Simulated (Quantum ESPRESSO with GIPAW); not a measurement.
**1H and 17O NMR of ReH4NO4, calculated**

Wanted: NMR shieldings for each site of ReH4NO4.

Calculated with Quantum ESPRESSO with GIPAW 8.0dev (patched build); DFT, PBEsol, plane-wave PAW (pslibrary 1.0.0 recipes), scalar-relativistic, GIPAW; a patched development version of the program.

## 1. The starting structure

The structure is tetragonal, space group I4_1/a (No. 88). The conventional cell has a = 6.001 Å, b = 6.001 Å, c = 12.399 Å, α = 90.00°, β = 90.00°, γ = 90.00°. Re has 4 O at 1.73 Å nearest. Nearest to O lie 1 Re at 1.73 Å. N has 4 H at 1.04 Å nearest. H has 1 N at 1.04 Å nearest. Farther neighbours and most contacts between anions are not listed.

The cell is an entry of the Crystallography Open Database.

This structure had its atoms relaxed beforehand (DFT, PBEsol, plane-wave PAW (pslibrary 1.0.0 recipes), Quantum ESPRESSO with GIPAW), starting from the database entry, since shieldings follow bond lengths closely.

## 2. Ground state

GIPAW is a response on top of the ground state, so the wavefunctions come first. Their errors pass straight into the induced current, hence the tight threshold. No empty states are asked for: the response is solved without them. The mesh has a spacing of 0.50 Å⁻¹ at most, and the FFT grid is set by hand so that the symmetry maps it on itself, as gipaw.x requires. The PAW files were made with ld1.x from the pslibrary 1.0.0 recipes, with GIPAW reconstruction switched on.

Contents of scf.in:

```
&control
  calculation = 'scf'
  prefix = 'x'
  outdir = './tmp/'
  pseudo_dir = './'
/
&system
  ibrav = 0
  nat = 20
  ntyp = 4
  ecutwfc = 60
  ecutrho = 360
  nbnd = 48
  nr1 = 96
  nr2 = 96
  nr3 = 96
/
&electrons
  conv_thr = 1.0d-10
  mixing_beta = 0.7
  electron_maxstep = 100
/
ATOMIC_SPECIES
  Re 186.207 Re.pbesol-spn-kjpaw_psl.1.0.0-gipaw.UPF
  O 15.999 O.pbesol-n-kjpaw_psl.1.0.0-gipaw.UPF
  N 14.007 N.pbesol-n-kjpaw_psl.1.0.0-gipaw.UPF
  H 1.008 H.pbesol-kjpaw_psl.1.0.0-gipaw.UPF
CELL_PARAMETERS angstrom
  -3.00046000 3.00046000 6.19945000
  3.00046000 -3.00046000 6.19945000
  3.00046000 3.00046000 -6.19945000
ATOMIC_POSITIONS crystal
  Re 0.50000000 0.50000000 -0.00000000
  Re 0.25000000 0.75000000 0.50000000
  O 0.53459784 0.71172922 0.58509778
  O 0.69950006 0.78459784 0.32286862
  O 0.12663144 0.94950006 0.41490222
  O 0.46172922 0.37663144 0.67713138
  O 0.21540216 0.53827078 0.91490222
  O 0.05049994 0.46540216 0.17713138
  O 0.62336856 0.30049994 0.08509778
  O 0.28827078 0.87336856 0.82286862
  N -0.00000000 -0.00000000 -0.00000000
  N 0.75000000 0.25000000 0.50000000
  H 0.65403198 0.33226615 0.58616640
  H 0.81786557 0.90403198 0.82176583
  H 0.74609975 0.06786557 0.41383360
  H 0.08226615 0.99609975 0.17823417
  H 0.09596802 0.91773385 0.91383360
  H 0.93213443 0.34596802 0.67823417
  H 0.00390025 0.18213443 0.08616640
  H 0.66773385 0.25390025 0.32176583
K_POINTS automatic
  3 3 3 0 0 0
```

The run is started by

```console
$ mpirun -np 4 pw.x -nk 4 -in scf.in > scf.out
```

Output:

```text
[...]
as large as its charge; the limit is 4.5
     Functions over the limit replaced by smooth ones with the moment of the charge, as mend_augmentation asks: 2
     This moves results (see INPUT_PW). Waves and levels in the save fit builds from 8.0dev_s219 on
     using ibrav=0 with symmetry is DISCOURAGED, use correct ibrav instead

     bravais-lattice index     =            0
     lattice parameter (alat)  =      14.1967  a.u.
     unit-cell volume          =    1506.5565 (a.u.)^3
     number of atoms/cell      =           20
     number of atomic types    =            4
     number of electrons       =        96.00
     number of Kohn-Sham states=           48
     kinetic-energy cutoff     =      60.0000  Ry
     charge density cutoff     =     360.0000  Ry
     scf convergence threshold =      1.0E-10
     mixing beta               =       0.7000
     number of iterations used =            8  plain     mixing
     Exchange-correlation= SLA-PW-PSX-PSC
                           (   1   4  10   8   0   0   0)
[...]
Re               15.00   186.20700     Re( 1.00)
     O                 6.00    15.99900     O ( 1.00)
     N                 5.00    14.00700     N ( 1.00)
     H                 1.00     1.00800     H ( 1.00)

      8 Sym. Ops., with inversion, found ( 4 have fractional translation)
[...]
number of k points=     6
[...]
Dense  grid:   173699 G-vectors     FFT dimensions: (  96,  96,  96)

     Smooth grid:    94457 G-vectors     FFT dimensions: (  72,  72,  72)

     Check: negative core charge=   -0.000004

     Initial potential from superposition of free atoms

     starting charge      95.9993, renormalised to      96.0000
     Starting wfcs are   68 randomized atomic wfcs

     Self-consistent Calculation

     iteration #  1     ecut=    60.00 Ry     beta= 0.70
     Davidson diagonalization with overlap
     ethr =  1.00E-02,  avg # of iterations =  2.0

     total energy              =   -1962.58844540 Ry
     estimated scf accuracy    <       6.28315158 Ry

     iteration #  2     ecut=    60.00 Ry     beta= 0.70
     Davidson diagonalization with overlap
     ethr =  6.54E-03,  avg # of iterations = 10.2

     total energy              =   -1963.86461606 Ry
     estimated scf accuracy    <      21.41223987 Ry

     iteration #  3     ecut=    60.00 Ry     beta= 0.70
     Davidson diagonalization with overlap
     ethr =  6.54E-03,  avg # of iterations =  6.7

     total energy              =   -1965.66939648 Ry
     estimated scf accuracy    <       1.37400334 Ry

[...]
c_bands:  1 eigenvalues not converged
[...]
total energy              =   -1966.63109012 Ry
[...]
iteration # 46     ecut=    60.00 Ry     beta= 0.70
     Davidson diagonalization with overlap
     ethr =  5.10E-13,  avg # of iterations =  5.8

     total energy              =   -1966.63109012 Ry
     estimated scf accuracy    <          5.8E-10 Ry

     iteration # 47     ecut=    60.00 Ry     beta= 0.70
     Davidson diagonalization with overlap
     ethr =  5.10E-13,  avg # of iterations =  6.8

     End of self-consistent calculation
     [one-electron energies left out]

!    total energy              =   -1966.63109012 Ry
     total all-electron energy =    -68179.518050 Ry
     estimated scf accuracy    <          1.6E-11 Ry

     The total energy is the sum of the following terms:
     one-electron contribution =    -412.21221137 Ry
     hartree contribution      =     240.19808724 Ry
     xc contribution           =    -153.72905558 Ry
     ewald contribution        =    -328.28662738 Ry
     one-center paw contrib.   =   -1312.60128304 Ry

     convergence has been achieved in  47 iterations
[...]
JOB DONE.
```

It took 4.4 min on 4 MPI ranks of Arm Neoverse V2, shared host; peak memory 1.5 GiB; 17 min of CPU time.

It converged in 47 cycles to an estimated accuracy of 2e-11 Ry, on 6 irreducible k-points.

## 3. Magnetic response

The job finds the current that a weak uniform field induces (applied as a long wave, q_gipaw) and the field that this current makes at each nucleus. On atoms with p or d valence electrons much of the paramagnetic part arises close to the nucleus, where the PAW partial waves rebuild the true states. pawproj makes the reconstruction use the PAW data sets' own projectors.

Contents of nmr.in:

```
&inputgipaw
  job = 'nmr'
  prefix = 'x'
  tmp_dir = './tmp/'
  restart_mode = 'from_scratch'
  verbosity = 'low'
  q_gipaw = 0.01
  spline_ps = .true.
  conv_threshold = 1.0d-11
  use_nmr_macroscopic_shape = .false.
  pawproj(1) = .true.
  pawproj(2) = .true.
  pawproj(3) = .true.
  pawproj(4) = .true.
/
```

The run is started by

```console
$ mpirun -np 4 gipaw.x -in nmr.in > nmr.out
```

Output:

```text
[banner, memory and clock lines left out]
[a note of our patched build left out]

     Parallelizing q-star over 1 images

     IMPORTANT: XC functional enforced from input :
     Exchange-correlation= PBESOL
                           (   1   4  10   8   0   0   0)
     Any further DFT definition will be discarded
     Please, verify this is what you really want

     In N.pbesol-n-kjpaw_psl.1.0.0-gipaw.UPF the largest augmentation function (projectors 1 and 4, L = 1) is 9.4 times
     as large as its charge; the limit is 4.5
     Functions over the limit replaced by smooth ones with the moment of the charge, as in the saved run: 2

     Check: negative core charge=   -0.000004
[...]
projs nearly linearly dependent: l=0  n1,n2= 1, 2  s=  0.99125509
[...]
projs nearly linearly dependent: l=0  n1,n2= 1, 2  s=  0.99970544
[...]
alpha_pv=    160.1900 eV

     spline_ps is .false., expect some extrapolation errors

     q-space interpolation up to    72.00 Rydberg

     GIPAW job: nmr
     NMR macroscopic correction: no
[...]
Computing the magnetic susceptibility     isolve=0    ethr=  0.1000E-10
     Starting from scratch
     k-point #    1 of     6      pool #  1    cpu time:       1.5
[...]
End of magnetic susceptibility calculation

     f-sum rule (1st term):
           -97.0736          0.0002         -0.0000
            -0.0002        -97.0736         -0.0000
            -0.0000          0.0000        -97.0804

     f-sum rule (2nd term):
            -1.6292         -0.0002          0.0000
             0.0002         -1.6292          0.0000
             0.0000          0.0000         -1.6218

     f-sum rule (should be   -98.6988):
           -98.7027          0.0000         -0.0000
            -0.0000        -98.7027         -0.0000
            -0.0000          0.0000        -98.7022

[... susceptibilities left out ...]
     Contributions to the NMR chemical shifts: -------------------------------

     Macroscopic shape contribution in ppm:                    0.00
             0.0000          0.0000          0.0000
             0.0000          0.0000          0.0000
             0.0000          0.0000          0.0000

     Core contribution in ppm:

     Atom  1  Re  pos: (  0.000000  0.000000  0.825210)  core sigma:        9540.59
     Atom  2  Re  pos: (  0.399392  0.000000  0.412605)  core sigma:        9540.59
     Atom  3  O   pos: (  0.304428  0.162939  0.545653)  core sigma:         270.50
     Atom  4  O   pos: (  0.162939  0.094964  0.958258)  core sigma:         270.50
     Atom  5  O   pos: (  0.494356 -0.162939  0.545653)  core sigma:         270.50
     Atom  6  O   pos: (  0.236453  0.304428  0.133048)  core sigma:         270.50
     Atom  7  O   pos: (  0.494356  0.236453 -0.133048)  core sigma:         270.50
     Atom  8  O   pos: (  0.236453 -0.094964  0.279557)  core sigma:         270.50
     Atom  9  O   pos: ( -0.094964  0.162939  0.692162)  core sigma:         270.50
     Atom 10  O   pos: (  0.562330  0.094964  0.279557)  core sigma:         270.50
     Atom 11  N   pos: (  0.000000  0.000000  0.000000)  core sigma:         235.22
     Atom 12  N   pos: (  0.000000  0.399392  0.412605)  core sigma:         235.22
     Atom 13  H   pos: (  0.105599  0.362621  0.330193)  core sigma:           0.00
     Atom 14  H   pos: (  0.362621  0.293793  0.742798)  core sigma:           0.00
     Atom 15  H   pos: ( -0.105599  0.436163  0.330193)  core sigma:           0.00
     Atom 16  H   pos: (  0.436163 -0.293793  0.742798)  core sigma:           0.00
     Atom 17  H   pos: (  0.693184  0.036771  0.082412)  core sigma:           0.00
     Atom 18  H   pos: (  0.036771  0.504991  0.495018)  core sigma:           0.00
     Atom 19  H   pos: (  0.105599 -0.036771  0.082412)  core sigma:           0.00
     Atom 20  H   pos: ( -0.036771  0.293793  0.495017)  core sigma:           0.00

     Bare contribution in ppm:

     Atom  1  Re  pos: (  0.000000  0.000000  0.825210)  bare sigma:        -152.89
[...]
Atom  2  Re  pos: (  0.399392  0.000000  0.412605)  bare sigma:        -152.89
[...]
Atom  3  O   pos: (  0.304428  0.162939  0.545653)  bare sigma:         -93.33
[...]
Atom  4  O   pos: (  0.162939  0.094964  0.958258)  bare sigma:         -93.33
[...]
Atom  5  O   pos: (  0.494356 -0.162939  0.545653)  bare sigma:         -93.33
[...]
Atom  6  O   pos: (  0.236453  0.304428  0.133048)  bare sigma:         -93.33
[...]
Atom  7  O   pos: (  0.494356  0.236453 -0.133048)  bare sigma:         -93.33
[...]
Atom  8  O   pos: (  0.236453 -0.094964  0.279557)  bare sigma:         -93.33
[...]
Atom  9  O   pos: ( -0.094964  0.162939  0.692162)  bare sigma:         -93.33
[...]
Atom 10  O   pos: (  0.562330  0.094964  0.279557)  bare sigma:         -93.33
[...]
Atom 11  N   pos: (  0.000000  0.000000  0.000000)  bare sigma:          43.65
[...]
Atom 12  N   pos: (  0.000000  0.399392  0.412605)  bare sigma:          43.65
[...]
Atom 13  H   pos: (  0.105599  0.362621  0.330193)  para_oo sigma:           0.00
[...]
Atom 14  H   pos: (  0.362621  0.293793  0.742798)  para_oo sigma:           0.00
[...]
Atom 15  H   pos: ( -0.105599  0.436163  0.330193)  para_oo sigma:           0.00
[...]
Atom 16  H   pos: (  0.436163 -0.293793  0.742798)  para_oo sigma:           0.00
[...]
Atom 17  H   pos: (  0.693184  0.036771  0.082412)  para_oo sigma:           0.00
[...]
Atom 18  H   pos: (  0.036771  0.504991  0.495018)  para_oo sigma:           0.00
[...]
Atom 19  H   pos: (  0.105599 -0.036771  0.082412)  para_oo sigma:           0.00
[...]
Atom 20  H   pos: ( -0.036771  0.293793  0.495017)  para_oo sigma:           0.00
[...]
Paramagnetic US L_R Q_R contribution in ppm:

     Atom  1  Re  pos: (  0.000000  0.000000  0.825210)  para_lq sigma:        2240.37
[...]
Atom  2  Re  pos: (  0.399392  0.000000  0.412605)  para_lq sigma:        2240.37
[...]
Atom  3  O   pos: (  0.304428  0.162939  0.545653)  para_lq sigma:        -230.26
[...]
Atom  4  O   pos: (  0.162939  0.094964  0.958258)  para_lq sigma:        -230.26
[...]
Atom  5  O   pos: (  0.494356 -0.162939  0.545653)  para_lq sigma:        -230.26
[...]
Atom  6  O   pos: (  0.236453  0.304428  0.133048)  para_lq sigma:        -230.26
[...]
Atom  7  O   pos: (  0.494356  0.236453 -0.133048)  para_lq sigma:        -230.26
[...]
Atom  8  O   pos: (  0.236453 -0.094964  0.279557)  para_lq sigma:        -230.26
[...]
Atom  9  O   pos: ( -0.094964  0.162939  0.692162)  para_lq sigma:        -230.26
[...]
Atom 10  O   pos: (  0.562330  0.094964  0.279557)  para_lq sigma:        -230.26
[...]
Atom 11  N   pos: (  0.000000  0.000000  0.000000)  para_lq sigma:         -46.78
[...]
Atom 12  N   pos: (  0.000000  0.399392  0.412605)  para_lq sigma:         -46.78
[...]
Atom 13  H   pos: (  0.105599  0.362621  0.330193)  para_lq sigma:           0.00
[...]
Atom 14  H   pos: (  0.362621  0.293793  0.742798)  para_lq sigma:           0.00
[...]
Atom 15  H   pos: ( -0.105599  0.436163  0.330193)  para_lq sigma:           0.00
[...]
Atom 16  H   pos: (  0.436163 -0.293793  0.742798)  para_lq sigma:           0.00
[...]
Atom 17  H   pos: (  0.693184  0.036771  0.082412)  para_lq sigma:           0.00
[...]
Atom 18  H   pos: (  0.036771  0.504991  0.495018)  para_lq sigma:           0.00
[...]
Atom 19  H   pos: (  0.105599 -0.036771  0.082412)  para_lq sigma:           0.00
[...]
Atom 20  H   pos: ( -0.036771  0.293793  0.495017)  para_lq sigma:           0.00
[...]
Total NMR chemical shifts in ppm: ---------------------------------------
     (adopting the Simpson convention for anisotropy and asymmetry)-----------

     Atom  1  Re  pos: (  0.000000  0.000000  0.825210)  Total sigma:        -250.51
          -259.9586         74.9449         -0.0000
           -74.9449       -259.9586         -0.0000
            -0.0000         -0.0000       -231.6038

     Re      1    anisotropy:     28.35    eta:    0.0000
[...]
Atom  2  Re  pos: (  0.399392  0.000000  0.412605)  Total sigma:        -250.51
[... its tensor is left out ...]
     Atom  3  O   pos: (  0.304428  0.162939  0.545653)  Total sigma:        -302.27
          -324.2391        -39.5564        -35.2659
           -35.1456       -274.6589         46.8732
           -36.5538         52.1545       -307.9215

     O       3    anisotropy:    131.05    eta:    0.1616
[...]
Atom  4  O   pos: (  0.162939  0.094964  0.958258)  Total sigma:        -302.27
[... its tensor is left out ...]
     Atom  5  O   pos: (  0.494356 -0.162939  0.545653)  Total sigma:        -302.27
[... its tensor is left out ...]
     Atom  6  O   pos: (  0.236453  0.304428  0.133048)  Total sigma:        -302.27
[... its tensor is left out ...]
     Atom  7  O   pos: (  0.494356  0.236453 -0.133048)  Total sigma:        -302.27
[... its tensor is left out ...]
     Atom  8  O   pos: (  0.236453 -0.094964  0.279557)  Total sigma:        -302.27
[... its tensor is left out ...]
     Atom  9  O   pos: ( -0.094964  0.162939  0.692162)  Total sigma:        -302.27
[... its tensor is left out ...]
     Atom 10  O   pos: (  0.562330  0.094964  0.279557)  Total sigma:        -302.27
[... its tensor is left out ...]
     Atom 11  N   pos: (  0.000000  0.000000  0.000000)  Total sigma:         204.22
           203.3622          0.7446          0.0000
            -0.7446        203.3622          0.0000
             0.0000         -0.0000        205.9379

     N      11    anisotropy:      2.58    eta:    0.0000
[...]
Atom 12  N   pos: (  0.000000  0.399392  0.412605)  Total sigma:         204.22
[... its tensor is left out ...]
     Atom 13  H   pos: (  0.105599  0.362621  0.330193)  Total sigma:          19.70
            23.0847         -3.8048         -9.1154
            -3.6760         14.4043          3.1682
            -8.9128          3.3858         21.6025

     H      13    anisotropy:     19.56    eta:    0.0261
[...]
Atom 14  H   pos: (  0.362621  0.293793  0.742798)  Total sigma:          19.70
[... its tensor is left out ...]
     Atom 15  H   pos: ( -0.105599  0.436163  0.330193)  Total sigma:          19.70
[... its tensor is left out ...]
     Atom 16  H   pos: (  0.436163 -0.293793  0.742798)  Total sigma:          19.70
[... its tensor is left out ...]
     Atom 17  H   pos: (  0.693184  0.036771  0.082412)  Total sigma:          19.70
[... its tensor is left out ...]
     Atom 18  H   pos: (  0.036771  0.504991  0.495018)  Total sigma:          19.70
[... its tensor is left out ...]
     Atom 19  H   pos: (  0.105599 -0.036771  0.082412)  Total sigma:          19.70
[... its tensor is left out ...]
     Atom 20  H   pos: ( -0.036771  0.293793  0.495017)  Total sigma:          19.70
[... its tensor is left out ...]
```

Wall time 20 min (4 MPI ranks); peak memory 1.1 GiB; 80 min of CPU time.

[end of part 1 of 2]

[Banner, clock, file and message-heading lines were taken out of the pw.x and gipaw.x logs.]

[Logs are printed without paths, hosts, clocks, repeated set-up lines and the standing remarks that a program may print on its own settings, such as how far it seeks lower states.]

[Hosts, paths, dates, database ids (printed as entryN), source tags and the programs' standing remarks are cut or masked in the printed files.]

[Where no reference line passes its bar on scatter, no shift is given, so a measured shift of this compound may stand uncompared.]
